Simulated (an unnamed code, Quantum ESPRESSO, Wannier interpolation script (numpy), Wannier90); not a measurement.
# PdPt: spin Hall conductivity from Wannier functions, part 2 of 3

Aim: the intrinsic spin Hall conductivity of PdPt and its change with filling.

Quantum ESPRESSO and Wannier90; PBE, plane waves, spinors with spin–orbit coupling; Wannier interpolation.

So far. Step 2 (SCF on spinors): The run, held to time reversal, converged; its Fermi energy lies at 21.37 eV on this program's zero. Step 6 (A variant): Every frozen state needs a function of its own, and at some k-point this window holds more states than there are functions. The top of the frozen window has to come down.

In doubt: a PseudoDojo file used here is known to give poor structures and forces, which bears on pressures, cells, forces and phonons.

## 7. Wannier90

Level of this step: PBE plane-wave DFT on spinors with spin-orbit coupling, PseudoDojo norm-conserving fully relativistic potentials; Wannier functions (Wannier90).

Wannier90 first disentangles the subspace, then fixes the gauge.

The input, w.win:

```
num_wann = 36
num_bands = 74
exclude_bands = 1-16
dis_win_max = 64.24
dis_froz_max = 24.37
dis_num_iter = 200
dis_conv_tol = 1e-7
dis_mix_ratio = 0.8
num_iter = 200
conv_tol = 1e-6
conv_window = 4
num_print_cycles = 50
guiding_centres = true
spinors = true
spn_formatted = true
write_u_matrices = true
begin projections
f=0.000000,0.000000,0.000000:s;p;d
f=0.500000,0.500000,0.500000:s;p;d
end projections
begin unit_cell_cart
ang
 1.38340130 0.79870711 4.56036687
 -1.38340130 0.79870711 4.56036687
 0.00000000 -1.59741422 4.56036687
end unit_cell_cart
begin atoms_frac
Pd 0.00000000 0.00000000 0.00000000
Pt 0.50000000 0.50000000 0.50000000
end atoms_frac
mp_grid = 6 6 6
begin kpoints
 0.0000000000 0.0000000000 0.0000000000
 0.0000000000 0.0000000000 0.1666666667
 0.0000000000 0.0000000000 0.3333333333
 ... (the rest of the uniform mesh)
end kpoints
```

Run with:

```bash
$ OMP_NUM_THREADS=1 mpirun -n 4 wannier90.x w > wannier90.out
```

What it wrote:

```text
[excerpt: banners, tables of k-points and intermediate centres left out]
                                    SYSTEM
                                    ------
                              Lattice Vectors (Ang)
                    a_1     1.383401   0.798707   4.560367
                    a_2    -1.383401   0.798707   4.560367
                    a_3     0.000000  -1.597414   4.560367
                   Unit Cell Volume:      30.23338  (Ang^3)
                        Reciprocal-Space Vectors (Ang^-1)
                    b_1     2.270919   1.311116   0.459260
                    b_2    -2.270919   1.311116   0.459260
                    b_3     0.000000  -2.622232   0.459260
 *----------------------------------------------------------------------------*
 |   Site       Fractional Coordinate          Cartesian Coordinate (Ang)     |
 +----------------------------------------------------------------------------+
 | pd   1   0.00000   0.00000   0.00000   |    0.00000   0.00000   0.00000    |
 | pt   1   0.50000   0.50000   0.50000   |    0.00000   0.00000   6.84055    |
 *----------------------------------------------------------------------------*
                                ------------
                                K-POINT GRID
                                ------------
             Grid size =  6 x  6 x  6      Total points =  216
 *---------------------------------- MAIN ------------------------------------*
 |  Number of Wannier Functions               :                36             |
 |  Number of Objective Wannier Functions     :                36             |
 |  Number of input Bloch states              :                74             |
[... cut ...]
  WF centre and spread    4  (  0.355200,  0.085599, -0.595269 )     1.13422984
  WF centre and spread    5  (  0.641488,  0.243561,  0.240579 )     1.09838292
  WF centre and spread    6  ( -0.594454,  0.233021,  0.324696 )     1.09136124
  WF centre and spread    7  ( -0.091094, -0.689023,  0.214703 )     1.13140983
  WF centre and spread    8  ( -0.001217, -0.705508,  0.155148 )     1.17385473
  WF centre and spread    9  ( -0.010372, -0.001208,  0.275595 )     0.89024947
  WF centre and spread   10  (  0.034299,  0.021070,  0.133565 )     0.78756771
  WF centre and spread   11  (  0.172140, -0.011758, -0.204507 )     0.85472125
  WF centre and spread   12  ( -0.349206, -0.027349, -0.346261 )     1.00367275
  WF centre and spread   13  ( -0.009255, -0.084605, -0.145847 )     0.78320182
  WF centre and spread   14  (  0.004731, -0.052973, -0.089044 )     0.73210816
  WF centre and spread   15  ( -0.033695,  0.260393, -0.011946 )     0.88736392
  WF centre and spread   16  (  0.015356,  0.294311, -0.016152 )     0.90965656
  WF centre and spread   17  (  0.086347, -0.148197,  0.001356 )     0.79300151
  WF centre and spread   18  (  0.001017, -0.089371,  0.006197 )     0.71246030
  WF centre and spread   19  ( -0.532961,  0.385336,  7.176230 )     1.08727356
  WF centre and spread   20  (  0.570337, -0.310748,  6.500045 )     1.07564442
  WF centre and spread   21  ( -0.257234,  0.130754,  6.169277 )     1.13748276
  WF centre and spread   22  (  0.290184, -0.099047,  7.496826 )     1.12726471
  WF centre and spread   23  (  0.645408,  0.242228,  7.091590 )     1.06703028
  WF centre and spread   24  ( -0.639282, -0.220939,  6.572989 )     1.05424526
  WF centre and spread   25  ( -0.129560, -0.673969,  7.107040 )     1.08490991
  WF centre and spread   26  (  0.093954,  0.683420,  6.582831 )     1.09192250
  WF centre and spread   27  ( -0.004066,  0.001839,  7.158256 )     0.98439885
  WF centre and spread   28  (  0.010390,  0.002425,  6.534569 )     0.97442165
  WF centre and spread   29  (  0.243037, -0.011256,  6.564372 )     0.97678232
  WF centre and spread   30  ( -0.277053,  0.017860,  7.147867 )     0.99800169
  WF centre and spread   31  ( -0.019861, -0.128374,  6.620971 )     0.95057195
  WF centre and spread   32  (  0.015765,  0.118498,  7.039568 )     0.92884992
  WF centre and spread   33  ( -0.086422,  0.231337,  6.830367 )     0.98194498
  WF centre and spread   34  (  0.023803, -0.356142,  6.856093 )     1.01087579
  WF centre and spread   35  (  0.143912, -0.179156,  6.850030 )     0.92472829
  WF centre and spread   36  ( -0.090046,  0.164556,  6.830891 )     0.89773845
  Sum of centres and spreads ( -0.002694, -0.007561,123.135579 )    35.74706275
         Spreads (Ang^2)       Omega I      =    27.571721442
        ================       Omega D      =     0.020997147
                               Omega OD     =     8.154343820
    Final Spread (Ang^2)       Omega Total  =    35.747062410
 Writing checkpoint file w.chk... done
 *---------------------------------------------------------------------------*
 |                               PLOTTING                                    |
 *---------------------------------------------------------------------------*
 *===========================================================================*
 *===========================================================================*
 All done: wannier90 exiting
```

This step gave:

- gauge-invariant spread: 27.57 Å²
- diagonal spread: 0.02100 Å²
- off-diagonal spread: 8.154 Å²
- total spread: 35.75 Å²

## 8. Check of the interpolation

Before any sum the model is held against the path.

The input, w.win:

```
(the same file with)
geninterp = true
```

Run with:

```bash
$ OMP_NUM_THREADS=1 postw90.x w > geninterp.out
```

What it wrote:

```text
[excerpt: banners, tables of k-points and intermediate centres left out]
                                    SYSTEM
                                    ------
                              Lattice Vectors (Ang)
                    a_1     1.383401   0.798707   4.560367
                    a_2    -1.383401   0.798707   4.560367
                    a_3     0.000000  -1.597414   4.560367
                   Unit Cell Volume:      30.23338  (Ang^3)
                        Reciprocal-Space Vectors (Ang^-1)
                    b_1     2.270919   1.311116   0.459260
                    b_2    -2.270919   1.311116   0.459260
                    b_3     0.000000  -2.622232   0.459260
 *----------------------------------------------------------------------------*
 |   Site       Fractional Coordinate          Cartesian Coordinate (Ang)     |
 +----------------------------------------------------------------------------+
 | pd   1   0.00000   0.00000   0.00000   |    0.00000   0.00000   0.00000    |
 | pt   1   0.50000   0.50000   0.50000   |    0.00000   0.00000   6.84055    |
 *----------------------------------------------------------------------------*
 *-------------------------------- POSTW90 -----------------------------------*
 |  Number of Wannier Functions               :                36             |
 |  Number of electrons per state             :                 1             |
 |  Scissor shift applied to conduction bands :             0.000             |
 |  Number of valence bands                   :       not defined             |
 |  Fermi energy (eV)                         :             0.000             |
 |  Output verbosity (1=low, 5=high)          :                 1             |
 |  Timing Level (1=low, 5=high)              :                 1             |
[... cut ...]
 *----------------------------------------------------------------------------*
 *----------------------------------------------------------------------------*
 *------------------------Generic Band Interpolation--------------------------*
 |  Compute Properties at given k-points      :                 T             |
 |  Calculate band gradients                  :                 F             |
 |  Write data into a single file             :                 T             |
 *----------------------------------------------------------------------------*
 *---------------------------------- K-MESH ----------------------------------*
 +----------------------------------------------------------------------------+
 |                    Distance to Nearest-Neighbour Shells                    |
 |                    ------------------------------------                    |
 |          Shell             Distance (Ang^-1)          Multiplicity         |
 |          -----             -----------------          ------------         |
 +----------------------------------------------------------------------------+
 | The b-vectors are chosen automatically                                     |
 | The following shells are used:                       1,  2                 |
 +----------------------------------------------------------------------------+
 |                        Shell   # Nearest-Neighbours                        |
 |                        -----   --------------------                        |
 |                          1               2                                 |
 |                          2               6                                 |
 +----------------------------------------------------------------------------+
 | Completeness relation is fully satisfied [Eq. (B1), PRB 56, 12847 (1997)]  |
 +----------------------------------------------------------------------------+
 |                  b_k Vectors (Ang^-1) and Weights (Ang^2)                  |
 |                  ----------------------------------------                  |
 |            No.         b_k(x)      b_k(y)      b_k(z)        w_b           |
 |            ---        --------------------------------     --------        |
 +----------------------------------------------------------------------------+
 |                           b_k Directions (Ang^-1)                          |
 |                           -----------------------                          |
 |            No.           x           y           z                         |
 |            ---        --------------------------------                     |
 +----------------------------------------------------------------------------+
 Reading restart information from file w.chk :
 written on   at 00:31:39 ... done
 *---------------------------------------------------------------------------*
 |                      Generic Band Interpolation routines                  |
 *---------------------------------------------------------------------------*
 |                                All done.                                  |
 *---------------------------------------------------------------------------*
 *===========================================================================*
 *===========================================================================*
 All done: postw90 exiting
```

Wannier model against the run's bands. Electronic bands along the path, in eV, zero at the Fermi level; # counts the bands kept:

```
  point    #17    #18    #19    #20    #21    #22    #23    #24
      Γ  -1.33  -1.33  -0.23  -0.23   0.10   0.10   0.22   0.22
halfway  -1.46  -1.46  -1.34  -1.33  -0.58  -0.58  -0.18  -0.18
      T  -1.36  -1.36  -1.35  -1.35  -1.14  -1.14  -0.78  -0.78
halfway  -1.11  -1.11  -0.95  -0.95   0.33   0.33   0.80   0.80
     H2  -0.37  -0.37  -0.07  -0.07   5.35   5.35   6.28   6.28
halfway  -0.48  -0.48  -0.11  -0.11   5.16   5.17   6.17   6.17
     H0  -0.37  -0.37  -0.07  -0.06   5.35   5.35   6.28   6.28
halfway  -0.43  -0.42  -0.33  -0.32   4.16   4.16   4.55   4.55
      L  -0.04  -0.04   0.34   0.34   2.85   2.85   3.78   3.78
halfway  -1.68  -1.68  -0.89  -0.88  -0.47  -0.47   4.58   4.58
      Γ  -1.33  -1.33  -0.23  -0.23   0.10   0.10   0.22   0.22
```

The same for DFT:

```
point    #17    #18    #19    #20    #21    #22    #23    #24
    Γ  -1.33  -1.33  -0.23  -0.23   0.10   0.10   0.22   0.22
    T  -1.36  -1.36  -1.35  -1.35  -1.14  -1.14  -0.78  -0.78
   H2  -0.37  -0.37  -0.07  -0.07   5.26   5.26   5.88   5.88
   H0  -0.37  -0.37  -0.07  -0.07   5.26   5.26   5.88   5.88
    L  -0.04  -0.04   0.34   0.34   2.85   2.85   3.65   3.65
    Γ  -1.33  -1.33  -0.23  -0.23   0.10   0.10   0.22   0.22
```

Read from the output:

| Property | Result |
| --- | --- |
| miss along the path near the Fermi energy, r.m.s. | 0.0036 eV |
| miss along the path near the Fermi energy, largest | 0.0218 eV |

## 9. Berry-phase sums

The spin Berry curvature peaks sharply where spin–orbit coupling splits states near the Fermi energy, so the sum is repeated on finer meshes, and a temperature smooths the occupation step.

A script takes Wannier90's subspace and gauge as they are, with no iterations of its own, and reads the exact spin matrices. Pairs of states closer than 0.02 eV are damped in the spin and orbital sums (the key broadening serves the optics alone). Meshes are rounded to multiples of the Wannier mesh, and the results are averaged over the point group, which imposes its zeros and equalities. 

The input, berry.in:

```
seed = w
model = wannier90
reduce_mesh = true
fermi_energy = 21.37107
temperature = 300
threads = 4
electrons = 20
meshes = 18 18 18  42 42 42  66 66 66
outer_window = 12.25 64.24
frozen_window = 12.25 24.37
broadening = 0.2
```

Run with:

```bash
$ python berry.py berry.in
```

What it wrote:

```text
Wannier interpolation of Berry-phase quantities

 bands 74, functions 36, k-points 216 (6 6 6), neighbours 8
 states in the outer window: 66 to 72; frozen: 20 to 24
 subspace: Omega_I = 27.5717 A^2 [...]; least singular value of the projections 1.36e-01; [...]; share on the trial orbitals 0.9943
 total spread 35.7471 A^2
   n      centre (A)                     spread (A^2)
   1   -0.5629    0.3266    0.3097     1.1139
   2    0.5314    0.2356    0.4298     1.1240
   3   -0.1928    0.1036   -0.6766     1.1718
   4    0.3552    0.0856   -0.5953     1.1342
   5    0.6415    0.2436    0.2406     1.0984
   6   -0.5945    0.2330    0.3247     1.0914
[...]
sums are averaged over 24 operations of the point group (12 with time reversal)
 Fermi level of the model for 20 electrons at 300 K: 21.3731 eV (+2 meV from the typed one)
 model ready after 16 s

 anomalous Hall conductivity at the Fermi level (S/cm)
   mesh            T = 0: yz          zx          xy    |  T: yz          zx          xy       seconds   points summed
   18   18   18          0.0         0.0         0.0  |         0.0         0.0         0.0       5.0      5832
   42   42   42          0.0         0.0         0.0  |         0.0         0.0         0.0       6.8      9504
   66   66   66          0.0         0.0         0.0  |         0.0         0.0         0.0      20.8     31536
 mesh 18 18 18: spin Hall z:xy x:yz y:zx    2102.8    1876.7    1689.3; orbital    -390.1    -480.3   -1049.1; Nernst   0.000   0.000   0.000
 mesh 42 42 42: spin Hall z:xy x:yz y:zx    2202.7    1900.2    1765.1; orbital    -765.2    -457.4   -1082.8; Nernst   0.000   0.000   0.000
 mesh 66 66 66: spin Hall z:xy x:yz y:zx    2204.0    1930.0    1753.8; orbital    -516.1    -412.3   -1002.2; Nernst   0.000   0.000   0.000
 largest part removed by the averaging on the shifted mesh 18 18 18 (noise of model and mesh): ahc 4, shc 70, ohc 177

 at the Fermi level, T = 300 K: states below 19.995, density of states 3.433 /eV a cell
[...]
plasma energies xx yy zz (eV):    6.782    6.782    5.826
[...]
spin Hall conductivity ((hbar/e) S/cm); rows current, columns field
   x       -95.2        0.0        0.0
             0.0       95.2     1930.0
             0.0    -1753.8        0.0
   y         0.0       95.2    -1930.0
            95.2        0.0        0.0
          1753.8        0.0        0.0
   z         0.0     2204.0        0.0
         -2204.0        0.0        0.0
             0.0        0.0        0.0
 orbital (atom-centred) Hall conductivity ((hbar/e) S/cm); rows current, columns field
   x       -49.5        0.0        0.0
             0.0       49.5     -412.3
             0.0     1002.2        0.0
   y         0.0       49.5      412.3
            49.5        0.0        0.0
         -1002.2        0.0        0.0
   z         0.0     -516.1        0.0
           516.1        0.0        0.0
             0.0        0.0        0.0
[...]
done after 49 s
```

Run time: 49 s. Hardware: 4 threads; peak memory 0.74 GiB; 2.7 min of CPU time.

The model follows the run's bands within 1.5 eV of the Fermi energy to 3.6 meV r.m.s. and 22 meV at worst, inside the 50 and 400 meV that were set as limits.

On the meshes from coarse to fine the spin Hall component z:xy at 300 K reads 2103, 2203 and 2204 (hbar/e) S/cm. The last step changes it by under 1 %, so at the Fermi energy the sum has settled for this model.

T = 300 K, mesh [66, 66, 66]. Spin Hall conductivity against shift of the Fermi energy, zero at the neutral filling; values in (hbar/e) S/cm:

```
shift of the Fermi energy (eV)  z:xy  x:yz  y:zx
                         -1.50  -229  -263  -273
                         -1.35  -392  -198  -218
                         -1.20  55.4  82.6  59.5
                         -1.05   228   175   182
                         -0.95   315   244   274
                         -0.80   510   393   436
                         -0.65   733   561   607
                         -0.50  1055   837   826
                         -0.35  1686  1286  1212
                         -0.20  2205  1801  1726
                         -0.05  2261  2022  1841
                          0.00  2204  1930  1754
                          0.05  2147  1811  1656
                          0.20  1838  1516  1395
                          0.35  1488  1152  1056
                          0.50  1222   861   751
                          0.65  1004   725   560
                          0.80   806   611   524
                          0.95   651   515   493
                          1.05   585   482   466
                          1.20   494   433   426
                          1.35   431   400   391
                          1.50   375   364   358
```

(Continued in part 3 of 3.)

[Logs and program files are shortened in this print: banners, set-up blocks, solver, clock and traceback lines can be left out without a mark of their own.]

[Logs are printed without paths, hosts, clocks, repeated set-up lines and the standing remarks that a program may print on its own settings, such as how far it seeks lower states.]

[Hosts, paths, dates, database ids (printed as entryN), source tags and the programs' standing remarks are cut or masked in the printed files.]

[Where a cell is said to come from a database of computed structures, the database is the Materials Project.]

[Lattice constants of own cells that a recipe calls measured were typed without a cited source.]

[This study's Quantum ESPRESSO runs used version 7.5.]
